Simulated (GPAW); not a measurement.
# A GW run on NaHF2 (R-3m) in GPAW, with inputs changed

A base run on NaHF2 (R-3m), then changed inputs.

Program: GPAW 26.7.0. Level of theory: LDA and many-body steps on it, plane waves. Results are calculated unless marked as measured.

Most raw output is cut from this account.

## (1) Set-up

The structure is trigonal, space group R-3m (No. 166). Conventional cell: a = 3.474 Å, b = 3.474 Å, c = 13.750 Å, α = 90.00°, β = 90.00°, γ = 120.00°. Nearest to Na lie 6 F at 2.32 Å. Nearest to H lie 2 F at 1.13 Å. Nearest to F lie 1 H at 1.13 Å and 3 Na at 2.32 Å. Farther neighbours and most contacts between anions are not listed.

Structure file:

```
Na H F
1.0
     1.73700    1.00286    4.58333
    -1.73700    1.00286    4.58333
     0.00000   -2.00571    4.58333
Na H F
1 1 2
Direct
  0.00000 0.00000 0.00000
  0.50000 0.50000 0.50000
  0.41760 0.41760 0.41760
  0.58240 0.58240 0.58240
```

The cell and positions come from the Crystallography Open Database and are kept as given unless a step says otherwise.

## (2) Base

This step: GPAW 26.7.0; G0W0 on LDA, plane waves, PAW.

Now the one-shot GW correction: screening in the RPA, then the self-energy of the levels asked for.

Contents of run.py:

```python
import json
import numpy as np
from gpaw.mpi import world
from gpaw.response.g0w0 import G0W0

gw = G0W0('full.gpw',
    filename='gw',
    kpts=[0, 12],
    bands=(9, 13),
    ecut=60,
    nbands=50,
    integrate_gamma='WS',
    ppa=True)
gw.calculate()
res = {mode: {k: v for k, v in r.items() if k != 'sigma_eskwn'}
       for mode, r in gw.all_results.items()}

if world.rank == 0:
    with open('result.json', 'w') as f:
        json.dump(res, f, default=lambda x: x.tolist())
```

Run with:

```
$ mpirun -n 4 gpaw python run.py
```

The job ended after 37 s (4 MPI ranks of Arm Neoverse V1, shared host; peak memory 1.5 GiB).

This step gave:

| Property | Result |
| --- | --- |
| G0W0 gap on the points computed | 11.30 eV |
| least direct G0W0 gap on the computed points | 11.30 eV |
| Z at the valence top | 0.8439 |
| Z at the conduction bottom | 0.9149 |
| starting gap on the mesh | 6.595 eV |
| k of the valence top | 0, 0, 0 |
| k of the conduction bottom | 0, 0, 0 |

The gap on the mesh goes from 6.60 eV to 11.30 eV, a correction of +4.71 eV.

## (3) Fewer bands

run.py: that of step 2 with these lines changed.

```diff
@@ -9,4 +9,4 @@
     bands=(9, 13),
-    ecut=60,
-    nbands=50,
+    ecut=80,
+    nbands=21,
     integrate_gamma='WS',
```

Run with:

```
$ mpirun -n 4 gpaw python run.py
```

Elapsed: 17 s, on 4 MPI ranks; peak memory 1.5 GiB; 68 s of CPU time.

This step gave:

```yaml
g0w0_gap_on_the_points_computed: 11.80 eV
least_direct_g0w0_gap_on_the_computed_points: 11.80 eV
z_at_the_valence_top: 0.8288
z_at_the_conduction_bottom: 0.9167
starting_gap_on_the_mesh: 6.595 eV
k_of_the_valence_top: 0, 0, 0
k_of_the_conduction_bottom: 0, 0, 0
```

## (4) Unknown treatment of q = 0

run.py: that of step 3 with these lines changed.

```diff
@@ -10,4 +10,4 @@
     ecut=80,
-    nbands=21,
-    integrate_gamma='WS',
+    nbands=77,
+    integrate_gamma='analytic',
     ppa=True)
```

Run with:

```
$ mpirun -n 4 gpaw python run.py
```

It took 12 s on 4 MPI ranks; peak memory 0.48 GiB.

The run stopped with an error after 12 s.

The fault put into this input: unknown treatment of q = 0.

## (5) The runs together

Times are wall times on 4 MPI ranks of Arm Neoverse V1, shared host, good to a factor of about two.

```csv
run,mesh,bands,screening cutoff (eV),DFT gap (eV),gap on the mesh (eV),direct (eV),time
base,4×4×4,50,60,6.595,11.305,11.305,37 s
fewer bands,4×4×4,21,80,6.595,11.802,11.802,17 s
```

## (6) Results

```
base         : 11.305 eV
fewer bands  : 11.802 eV
known limits : not at the basis limit
```

Fewer bands: +0.497 eV against base (keys changed: ecut_chi and nbands; the shift is their joint effect). Bands and cutoff are finite, so the gap is not at the basis limit. The miss can reach some tenths of an eV and take either sign; the mesh is an error of its own. These stock PAW sets were not made for GW. In the G0W0 runs levels were corrected at 2 k points alone, so a gap called «on the mesh» is the least over those, and an edge elsewhere would be missed.

[Paths, hosts, dates, memory and timing lines, banners, echoed tables and standing remarks are left out of the program output.]

[Logs are printed without paths, hosts, clocks, repeated set-up lines and the standing remarks that a program may print on its own settings, such as how far it seeks lower states.]

[Runs of the session that timed out or met a known fault of the program may be left out.]

[Hosts, paths, dates, database ids (printed as entryN), source tags and the programs' standing remarks are cut or masked in the printed files.]
